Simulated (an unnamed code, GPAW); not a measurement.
## How MgNiTe2 (model structure) absorbs and reflects light

Aim: the dielectric function of MgNiTe2 (model structure), and the optical constants that follow from it. The cell was made here by substitution or stacking, whether or not such a phase is known. It was built so: 1 of the 2 Ni atoms of the cell replaced by Mg in the P6_3/mmc structure of NiTe. The cell is first relaxed with the unnamed code.

Main program and level: GPAW 26.7.0; DFT, PBE, plane-wave PAW (GPAW data sets), scalar-relativistic, RPA, optical limit.

## (1) The structure

Symmetry: P-3m1, No. 164, trigonal system. Conventional cell: a = 4.073 Å, b = 4.073 Å, c = 5.510 Å, α = 90.00°, β = 90.00°, γ = 120.00°. Nearest to Te lie 3 Mg at 2.73 Å and 3 Ni at 2.73 Å. Ni has 6 Te at 2.73 Å and 2 Mg at 2.76 Å nearest. Nearest to Mg lie 6 Te at 2.73 Å and 2 Ni at 2.76 Å. 1 of the 2 Ni atoms of the cell replaced by Mg in the P6_3/mmc structure of NiTe. Farther neighbours and most contacts between anions are not listed.

## (2) Relaxation

The structure was built or cut out here, so it is relaxed before any spectrum is computed.

This step: DFT, PBE, plane-wave PAW, default files, scalar-relativistic, relaxation (unnamed code).

The input, input.yaml:

```yaml
crystal:
  lattice:
    - [4.0725383614, 0.0, 0.0]
    - [-2.0362691807, 3.5269216788, 0.0]
    - [0.0, 0.0, 5.51032863]
  atoms:
    - { symbol: Te, position: [0.6666666667, 0.3333333333, 0.75] }
    - { symbol: Te, position: [0.3333333333, 0.6666666667, 0.25] }
    - { symbol: Ni, position: [0.0, 0.0, 0.0], spin: 1.0 }
    - { symbol: Mg, position: [0.0, 0.0, 0.5] }
magnetization:
  spin_polarized: true
kpoints:
  mp_grid: { grid: [6, 6, 4] }
scf:
  occupations: { method: fermi_dirac, width: 0.05 }
hamiltonian:
  xc: pbe
output:
  forces: true
  stress: true
  write_density: true
  write_potential: true
  elf: true
  volumetric_format: npy
relax:
  f_tol: 0.02
  max_steps: 50
  cell: {}
```

Started as:

```sh
dft run input.yaml --threads 1 --pin off --max-ram 4096MiB --backend cpu --events-out ev --progress --plain --runs-dir out
```

Numbers of over 12 decimals in the logs are rounded to 6 here.

The program printed:

```text
Engine: dft, x86_64-unknown-linux-gnu
Pseudopotentials: kind: paw
Pseudopotential: Te, paw, valence charge 16, recommended cutoff 420 eV (normal), Te.paw
Pseudopotential: Ni, paw, valence charge 18, recommended cutoff 420 eV (normal), Ni.paw
Pseudopotential: Mg, paw, valence charge 10, recommended cutoff 420 eV (normal), Mg.paw
Functional definition: PBE
  parameter kappa = 0.804
  parameter beta = 0.066725
  exchange = pbe_x(kappa = kappa, mu = beta*pi^2/3)
  correlation = pbe_c(beta = beta)
Crystal: 4 atoms, lattice volume = 79.148 Å³
Basis set: ecut = 420 eV, 1567 PW (Γ), exchange–correlation on 60×60×80 points (8 copies of the dense FFT grid, shifted against one another)
Bands: 37, of which v1, the nominal top of the filled ones, is band 30 counted from 1 (29 counted from 0)
Symmetry: 12 space group operations
Space group: P-3m1 (ITA 164), of the structure as read, at distance tolerance 4.3e-5 Å
Magnetic group: BNS 164.85 (UNI 1315), of the structure as read, at distance tolerance 4.3e-5 Å
k-points: 24 of 144
Non-local potential: Te, projectors of the file, l = 0: 2, l = 1: 2, l = 2: 2, l = 3: 2
Non-local potential: Ni, projectors of the file, l = 0: 3, l = 1: 2, l = 2: 3, l = 3: 1
Non-local potential: Mg, projectors of the file, l = 0: 3, l = 1: 2, l = 2: 1
PAW form: soft (Blöchl's): semilocal exchange-correlation on the pseudo side does not see the compensation charge
PAW one-centre angular grid: Te, 590 points (default); XC on 64 Gauss nodes
PAW one-centre angular grid: Ni, 590 points (default); XC on 64 Gauss nodes
PAW one-centre angular grid: Mg, 110 points (default); XC on 64 Gauss nodes
Initial density: superposition of atomic densities (chi_scale 0.1, normalization cell, long waves kept (reshape's long-wave potential 0.02 eV rms))
Starting moments: Σ|m| = 1 μB on 1 of 4 sites
Initial wavefunctions: pseudopotential atomic-orbital guess
Functional: x = pbe(κ = 0.804, μ = 0.219515), c = pbe(β = 0.066725)
iter 1 solved again at ethr=1.27e-3 eV; its pass at ethr=3.10e-3 eV (dr2=7.64e-1 eV) is discarded
SCF iter   1: F=—  HF=-21722.667660 eV  |F-HF|=—  |Δ(HF+E_count)|=         —  Δρ=2.09e-2 (↑1.47e-2 ↓2.09e-2)  dr2=7.76e-1  dr2_m=6.03e-2  M=0.938 μB ∫|m|=0.979 μB  β_m=0.30  ethr=1.27e-3  ⟨swp⟩=1.0  Hψ=9544  notcnv=0
Mixer restart at iter 1: flushing history
preconditioner: auto → Kerker (q_TF=auto, 2.605 Å⁻¹)  [metal: Δε(μ)=0.059 eV  Ē_g=8.461 eV  σ=0.050 eV  W_gap=0.29  n_scr=22 (ndim 8)  ℏωp=20.4 eV  f_vac=0.000  D(μ)=2.45/eV (n_scr^D=22)]
spin=Collinear: Kerker preconditioning applied to the charge; magnetization (m = ρ↑ − ρ↓) channel mixes plain (no charge-response kernel on spin).
SCF iter   2: F=—  HF=-21722.930221 eV  |F-HF|=—  |Δ(HF+E_count)|=   2.63e-1  Δρ=2.26e-2 (↑9.58e-3 ↓2.26e-2)  dr2=7.05e-1  dr2_m=6.42e-2  M=0.867 μB ∫|m|=0.906 μB  β_m=0.59  ethr=1.27e-3  ⟨swp⟩=2.0  Hψ=2081  notcnv=0
SCF iter   3: F=—  HF=-21723.745549 eV  |F-HF|=—  |Δ(HF+E_count)|=   8.15e-1  Δρ=1.91e-2 (↑6.13e-3 ↓1.91e-2)  dr2=4.49e-1  dr2_m=7.41e-2  M=0.780 μB ∫|m|=0.823 μB  β_m=0.57  ethr=1.18e-3  ⟨swp⟩=2.3  Hψ=2574  notcnv=0  defer=23
SCF iter   4: F=—  HF=-21724.145264 eV  |F-HF|=—  |Δ(HF+E_count)|=   4.00e-1  Δρ=2.19e-2 (↑4.00e-3 ↓2.19e-2)  dr2=5.38e-1  dr2_m=6.63e-2  M=0.611 μB ∫|m|=0.653 μB  β_m=0.46  ethr=7.48e-4  ⟨swp⟩=2.2  Hψ=2301  notcnv=0  defer=74
SCF iter   5: F=—  HF=-21724.197134 eV  |F-HF|=—  |Δ(HF+E_count)|=   5.19e-2  Δρ=1.18e-2 (↑1.18e-2 ↓3.24e-3)  dr2=8.64e-2  dr2_m=1.82e-2  M=0.489 μB ∫|m|=0.525 μB  β_m=0.89  ethr=7.48e-4  ⟨swp⟩=2.9  Hψ=2659  notcnv=0  defer=74
SCF iter   6: F=—  HF=-21724.209320 eV  |F-HF|=—  |Δ(HF+E_count)|=         —  Δρ=1.08e-2 (↑1.08e-2 ↓3.30e-3)  dr2=3.80e-2  dr2_m=3.36e-2  M=0.186 μB ∫|m|=0.212 μB  β_m=0.89  ethr=1.44e-4  ⟨swp⟩=2.0  Hψ=2303  notcnv=0  defer=76
Mixer restart at iter 6: flushing history
SCF iter   7: F=—  HF=-21724.247505 eV  |F-HF|=—  |Δ(HF+E_count)|=   3.82e-2  Δρ=1.68e-2 (↑7.03e-3 ↓1.68e-2)  dr2=2.77e-1  dr2_m=1.84e-2  M=0.097 μB ∫|m|=0.115 μB  β_m=0.51  ethr=6.33e-5  ⟨swp⟩=2.2  Hψ=3504  notcnv=0  defer=76  recentre
SCF iter   8: F=—  HF=-21724.215569 eV  |F-HF|=—  |Δ(HF+E_count)|=   3.19e-2  Δρ=1.03e-2 (↑1.03e-2 ↓1.74e-3)  dr2=6.46e-2  dr2_m=1.62e-2  M=0.132 μB ∫|m|=0.151 μB  β_m=0.23  ethr=6.33e-5  ⟨swp⟩=2.4  Hψ=3888  notcnv=0  defer=76
SCF iter   9: F=—  HF=-21724.201160 eV  |F-HF|=—  |Δ(HF+E_count)|=   1.44e-2  Δρ=3.81e-3 (↑3.81e-3 ↓3.03e-3)  dr2=4.08e-4  dr2_m=8.43e-3  M=0.086 μB ∫|m|=0.100 μB  β_m=0.52  ethr=6.33e-5  ⟨swp⟩=2.1  Hψ=3281  notcnv=0  defer=76
SCF iter  10: F=—  HF=-21724.200848 eV  |F-HF|=—  |Δ(HF+E_count)|=   3.12e-4  Δρ=6.68e-4 (↑6.68e-4 ↓3.68e-4)  dr2=3.97e-4  dr2_m=1.72e-5  M=0.004 μB ∫|m|=0.005 μB  β_m=0.76  ethr=6.79e-7  ⟨swp⟩=2.4  Hψ=3295  notcnv=0  defer=76
SCF iter  11: F=—  HF=-21724.201057 eV  |F-HF|=—  |Δ(HF+E_count)|=   2.09e-4  Δρ=5.24e-4 (↑5.24e-4 ↓4.72e-4)  dr2=5.38e-4  dr2_m=5.86e-7  M=0.000 μB ∫|m|=0.001 μB  β_m=0.88  ethr=6.61e-7  ⟨swp⟩=1.5  Hψ=1866  notcnv=0  defer=76
SCF iter  12: F=—  HF=-21724.201076 eV  |F-HF|=—  |Δ(HF+E_count)|=   1.97e-5  Δρ=1.71e-4 (↑1.33e-4 ↓1.71e-4)  dr2=6.56e-5  dr2_m=2.93e-7  M=-0.001 μB ∫|m|=0.001 μB  β_m=0.78  ethr=6.61e-7  ⟨swp⟩=2.0  Hψ=2049  notcnv=0  defer=76
SCF iter  13: F=—  HF=-21724.201063 eV  |F-HF|=—  |Δ(HF+E_count)|=   1.30e-5  Δρ=1.90e-5 (↑8.39e-6 ↓1.90e-5)  dr2=3.72e-7  dr2_m=7.63e-8  M=-0.000 μB ∫|m|=0.000 μB  β_m=0.89  ethr=1.09e-7  ⟨swp⟩=2.0  Hψ=2012  notcnv=0  defer=76
SCF iter  14: F=—  HF=-21724.201063 eV  |F-HF|=—  |Δ(HF+E_count)|=   8.80e-9  Δρ=4.77e-6 (↑4.77e-6 ↓3.42e-6)  dr2=1.81e-8  dr2_m=8.92e-9  M=0.000 μB ∫|m|=0.000 μB  β_m=0.92  ethr=6.21e-10  ⟨swp⟩=2.1  Hψ=2967  notcnv=0  defer=76
SCF iter  15: F=—  HF=-21724.201063 eV  |F-HF|=—  |Δ(HF+E_count)|=   1.46e-9  Δρ=9.18e-7 (↑7.63e-7 ↓9.18e-7)  dr2=3.87e-9  dr2_m=3.79e-11  M=0.000 μB ∫|m|=0.000 μB  β_m=0.96  ethr=3.02e-11  ⟨swp⟩=2.0  Hψ=3173  notcnv=0  defer=76
SCF iter  16: F=-21724.201063 eV  HF=-21724.201063 eV  |F-HF|=1.68e-9  |Δ(HF+E_count)|=  7.53e-10  Δρ=9.54e-7 (↑9.54e-7 ↓7.94e-7)  dr2=2.44e-9  dr2_m=6.94e-12  M=-0.000 μB ∫|m|=0.000 μB  ethr=6.45e-12  ⟨swp⟩=4.9  Hψ=10152  notcnv=0
WARN: the starting moments were not kept: the SCF closed with an absolute magnetisation of 5.3e-6 μB, where they sum to 1 μB in size (1 site). That is at most 0.1 of that sum. Measured as dr2_m measures the in/out step, that magnetisation stands 3.0e-11 eV from none, at or under the dr2_threshold of 1.0e-7 eV: it is no larger than a step whose dr2_m would equal this threshold. The system may hold no moment; this SCF  [...]
[...]
relax step   5: F+E_penalty+E_count = -21724.76786833 eV  Δ(F+E_penalty+E_count) = -1.208e-2 eV  max|allowed force component| = 5.354e-2 eV/Å  Δτ_max = 0.0190 Å  P = +0.249 GPa  Ω = 89.797 Å³  energy of the carried Pulay correction = -2.154e-3 eV  (10 SCF iters, dr2 threshold 4.00e-7 eV, accepted)
relax step   6: F+E_penalty+E_count = -21724.77073512 eV  Δ(F+E_penalty+E_count) = -2.867e-3 eV  max|allowed force component| = 4.323e-3 eV/Å  Δτ_max = 0.0004 Å  P = +0.056 GPa  Ω = 89.952 Å³  energy of the carried Pulay correction = -2.184e-3 eV  (11 SCF iters, dr2 threshold 4.00e-7 eV, accepted)
relax step   7: F+E_penalty+E_count = -21724.77088182 eV  Δ(F+E_penalty+E_count) = -1.467e-4 eV  max|allowed force component| = 6.140e-4 eV/Å  Δτ_max = 0.0004 Å  P = +0.004 GPa  Ω = 90.039 Å³  energy of the carried Pulay correction = -2.200e-3 eV  (9 SCF iters, dr2 threshold 2.79e-8 eV, accepted)
relax step   8: F+E_penalty+E_count = -21724.77663764 eV  Δ(F+E_penalty+E_count) = -5.756e-3 eV  max|allowed force component| = 1.342e-4 eV/Å  Δτ_max = 0.0000 Å  P = +0.128 GPa  Ω = 90.039 Å³  stress off target by 3.10e-1 GPa  SCF on the basis re-selected at this cell (its energy is not comparable with the rows above)  (16 SCF iters)
relax step   9: F+E_penalty+E_count = -21724.77736399 eV  Δ(F+E_penalty+E_count) = -7.264e-4 eV  max|allowed force component| = 1.912e-2 eV/Å  Δτ_max = 0.0063 Å  P = -0.022 GPa  Ω = 90.318 Å³  energy of the carried Pulay correction = -4.397e-5 eV  (8 SCF iters, dr2 threshold 2.41e-7 eV, accepted)
relax step  10: F+E_penalty+E_count = -21724.77746970 eV  Δ(F+E_penalty+E_count) = -1.057e-4 eV  max|allowed force component| = 2.775e-3 eV/Å  Δτ_max = 0.0017 Å  P = -0.003 GPa  Ω = 90.269 Å³  energy of the carried Pulay correction = -3.362e-5 eV  (8 SCF iters, dr2 threshold 7.35e-9 eV, accepted)
iter 1 solved again at ethr=8.77e-8 eV; its pass at ethr=3.10e-3 eV (dr2=5.26e-5 eV) is discarded
SCF iter   1: F=—  HF=-21724.777124 eV  |F-HF|=—  |Δ(HF+E_count)|=         —  Δρ=9.86e-5 (↑9.86e-5 ↓9.86e-5)  dr2=7.44e-7  dr2_m=2.37e-11  M=-0.000 μB ∫|m|=0.000 μB  β_m=0.65  ethr=8.77e-8  ⟨swp⟩=4.0  Hψ=12871  notcnv=0
spin=Collinear: Kerker preconditioning applied to the charge; magnetization (m = ρ↑ − ρ↓) channel mixes plain (no charge-response kernel on spin).
SCF iter   2: F=—  HF=-21724.777451 eV  |F-HF|=—  |Δ(HF+E_count)|=   3.27e-4  Δρ=3.51e-5 (↑3.51e-5 ↓3.51e-5)  dr2=9.53e-8  dr2_m=1.75e-11  M=-0.000 μB ∫|m|=0.000 μB  β_m=0.65  ethr=1.24e-9  ⟨swp⟩=2.0  Hψ=2885  notcnv=0
SCF iter   3: F=—  HF=-21724.777499 eV  |F-HF|=—  |Δ(HF+E_count)|=   4.71e-5  Δρ=1.53e-6 (↑1.38e-6 ↓1.53e-6)  dr2=3.64e-9  dr2_m=6.59e-12  M=-0.000 μB ∫|m|=0.000 μB  β_m=0.58  ethr=1.59e-10  ⟨swp⟩=2.0  Hψ=2623  notcnv=0
SCF iter   4: F=—  HF=-21724.777495 eV  |F-HF|=—  |Δ(HF+E_count)|=   3.56e-6  Δρ=7.83e-7 (↑7.83e-7 ↓6.60e-7)  dr2=1.12e-9  dr2_m=5.64e-12  M=-0.000 μB ∫|m|=0.000 μB  β_m=0.54  ethr=6.07e-12  ⟨swp⟩=2.0  Hψ=3247  notcnv=0
SCF iter   5: F=—  HF=-21724.777495 eV  |F-HF|=—  |Δ(HF+E_count)|=  9.31e-10  Δρ=2.64e-7 (↑2.64e-7 ↓2.35e-7)  dr2=1.84e-10  dr2_m=6.91e-12  M=-0.000 μB ∫|m|=0.000 μB  β_m=0.68  ethr=1.86e-12  ⟨swp⟩=2.0  Hψ=2095  notcnv=0
SCF iter   6: F=—  HF=-21724.777495 eV  |F-HF|=—  |Δ(HF+E_count)|=  3.13e-10  Δρ=1.27e-7 (↑8.10e-8 ↓1.27e-7)  dr2=5.72e-11  dr2_m=8.76e-13  M=-0.000 μB ∫|m|=0.000 μB  β_m=0.84  ethr=1.00e-12  ⟨swp⟩=1.2  Hψ=1793  notcnv=0
SCF iter   7: F=-21724.777495 eV  HF=-21724.777495 eV  |F-HF|=7.28e-12  |Δ(HF+E_count)|=  1.46e-11  Δρ=5.52e-8 (↑2.72e-8 ↓5.52e-8)  dr2=6.73e-12  dr2_m=2.55e-13  M=-0.000 μB ∫|m|=0.000 μB  ethr=1.00e-12  ⟨swp⟩=5.5  Hψ=7344  notcnv=0
the starting moments were not kept: the SCF closed with an absolute magnetisation of 2.9e-6 μB, where they sum to 1 μB in size (1 site). That is at most 0.1 of that sum. Measured as dr2_m measures the in/out step, that magnetisation stands 9.2e-12 eV from none, at or under the dr2_threshold of 4.0e-11 eV: it is no larger than a step whose dr2_m would equal this threshold.
SCF 11 converged in 7 iterations: F = -21724.777495 eV  dr2 = 6.73e-12
relax step  11: F+E_penalty+E_count = -21724.77749503 eV  Δ(F+E_penalty+E_count) = -2.533e-5 eV  max|allowed force component| = 2.784e-3 eV/Å  Δτ_max = 0.0000 Å  P = -0.004 GPa  Ω = 90.269 Å³  stress off target by 8.95e-3 GPa  SCF on the basis re-selected at this cell (its energy is not comparable with the rows above)  (7 SCF iters)
basis re-selected at this cell: Δ(F+E_penalty+E_count) = -2.533e-5 eV, ΔP = -0.001 GPa vs the last step (what re-selecting the basis moved, of the pressure what is left beyond the Pulay correction that the steps carried, after the strain that the cell walked since its last selection, with what the two solves' SCF thresholds leave and, on support functions, any second-order correction that the steps lacked; it is no m [...]
SCF converged after 7 iterations
Magnetization: -0.0000 μB (30.0000 up, 30.0000 down)
Absolute magnetization: 0.0000 μB (∫|ρ↑−ρ↓|, with the PAW one-centre terms)
Spin contamination: 0.0000 ħ² per cell (⟨S²⟩ above its minimum at these occupations)
Per-site moments (μB) at R_I (Å): [(-1.831964270541743e-7, 1.120392), (-1.8319642682372163e-7, 1.120392), (-1.7478952912862031e-6, 1.120392), (-1.0704232763653321e-7, 1.218332)]
Free energy (F): -21724.777495 eV
Harris-Foulkes:  -21724.777495 eV  (|F-HF|=7.28e-12)
Internal energy: -21724.752362 eV  (E = F + TS)
E sigma→0 (E₀):  -21724.764928 eV
Entropy (-TS):   -0.025133 eV (-6.283 meV/atom)
Fermi energy:    10.785509 eV
--- Per-component energies (eV) ---
  E_band       = -1190.648576
  E_kinetic    = 721.590574
  E_local      = -8756.021748  (includes V_loc(G=0)·N_el)
  E_nonlocal   = 119.132371
  E_hartree    = 4203.877920
  E_xc         = -361.897834
  E_vxc        = -354.541624  (∫ρ·V_xc dr)
  E_paw        = -11255.226370  (= ΣΔE_a)
  E_vpaw       = -1328.564423  (= ΣTr[D̂ρ^β])
  E_aug_tail   = 0.000173  (compensation charges beyond the density's cutoff)
  E_ewald      = -6396.207447
  E_smearing   = -0.025133  (= −TS)
  E_closure    = -0.000000  (closes the sum)
  Σ components = -21724.777495   (vs F -21724.777495, Δ=0.00e0)
--- Forces (eV/Å), atoms counted from 1 ---
  atom   1  Te    -0.00000000    -0.00000000     0.00278429
  atom   2  Te     0.00000000     0.00000000    -0.00278429
  atom   3  Ni     0.00000000    -0.00000000     0.00000000
  atom   4  Mg    -0.00000000     0.00000000     0.00000000
  max |Σ_I F_I| component: 1.16e-18 eV/Å
--- Stress (GPa, compression-positive) ---
       -0.001217      -0.000000      -0.000000
        0.000000      -0.001217      -0.000000
       -0.000000      -0.000000      -0.008949
  P = ⅓ Tr σ = -0.0038 GPa (-0.038 kbar)
--- Band table (eV; the first three rows and the last of 48) ---
  k-point 0 ↑: bands = [... 26 lower, 9.9958, 9.9958, 10.8092, 11.2160, 11.2160, 12.9493, 13.4514, 15.8024, ... 3 higher]
  k-point 1 ↑: bands = [... 26 lower, 9.8037, 9.9102, 9.9102, 11.3384, 11.3384, 13.4701, 13.7560, 15.5083, ... 3 higher]
  k-point 2 ↑: bands = [... 26 lower, 9.5388, 9.8301, 9.8301, 11.4591, 11.4591, 13.6899, 14.1131, 15.2845, ... 3 higher]
  k-point 23 ↓: bands = [... 26 lower, 9.1184, 9.4007, 9.4007, 11.2071, 11.2071, 14.3321, 14.3941, 14.3941, ... 3 higher]
--- Relaxed structure (9 steps of the walk, 9 accepted, 2 SCFs on fresh bases) ---
  F+E_penalty+E_count = -21724.77749503 eV   max|allowed force component| = 2.784e-3 eV/Å   (the final SCF, on the basis selected at the relaxed cell)
  cell:  # Å, volume = 90.2691 Å³
    - [4.092342, 0, 7.0150742354048e-17]
    - [-2.046171, 3.544072, -3.5075371177023996e-17]
    - [9.491712777374955e-17, 0, 6.223931]
  atoms:
    - { symbol: Te, position: [0.666667, 0.333333, 0.784750] }
    - { symbol: Te, position: [0.333333, 0.666667, 0.215250] }
    - { symbol: Ni, position: [0, 0, 0] }
    - { symbol: Mg, position: [0.0, 0, 0.5] }
```

It took 80 s on 1 thread of Intel Xeon 6975P-C (Granite Rapids), shared host; peak memory 0.53 GiB.

The steps of the relaxation:

```
step  energy less that of the first step (eV)  largest force component (eV/Å)  pressure (GPa)  volume (Å³)
   1                                   0.0000                          1.5417           10.63        79.15
   2                                  -0.4942                          0.3166            2.27        87.36
   3                                  -0.5336                          0.2138           -1.56        92.18
   4                                  -0.5547                          0.0563           -0.48        90.71
   5                                  -0.5668                          0.0535            0.25        89.80
   6                                  -0.5697                          0.0043            0.06        89.95
   7                                  -0.5698                          0.0006            0.00        90.04
  8*                                  -0.5756                          0.0001            0.13        90.04
   9                                  -0.5763                          0.0191           -0.02        90.32
  10                                  -0.5764                          0.0028            0.00        90.27
 11*                                  -0.5764                          0.0028            0.00        90.27
```

Relaxation steps marked * repeat the geometry before them on a plane-wave basis chosen anew for their cell, so energy and pressure can jump there.

The run keeps the 12 symmetry operations that it works with, so distortions that break them were not tested.

```
     cell as run  before  after   change
           a (Å)   4.073  4.092   +0.5 %
           b (Å)   4.073  4.092   +0.5 %
           c (Å)   5.510  6.224  +13.0 %
volume (Å³/atom)   19.79  22.57  +14.1 %
```

The atoms that moved most (Å, as changes of fractional coordinates times the final cell):

```
atom     dx     dy      dz  length
 Te1  0.000  0.000   0.216   0.216
 Te2  0.000  0.000  -0.216   0.216
```

Final coordinates:

```
Te Ni Mg
1.0
     4.09234    0.00000    0.00000
    -2.04617    3.54407    0.00000
     0.00000    0.00000    6.22393
Te Ni Mg
2 1 1
Direct
  0.66667 0.33333 0.78475
  0.33333 0.66667 0.21525
  0.00000 0.00000 0.00000
  0.00000 0.00000 0.50000
```

The relaxation ends with a largest force component of 0.0028 eV/Å and a pressure of 0.00 GPa. No moment survives the cycle: this start ends non-magnetic.

(Continued in part 2 of 3.)

[Machine, clock and banner lines and Python warnings are left out of the logs.]

[Logs are printed without paths, hosts, clocks, repeated set-up lines and the standing remarks that a program may print on its own settings, such as how far it seeks lower states.]

[Hosts, paths, dates, database ids (printed as entryN), source tags and the programs' standing remarks are cut or masked in the printed files.]
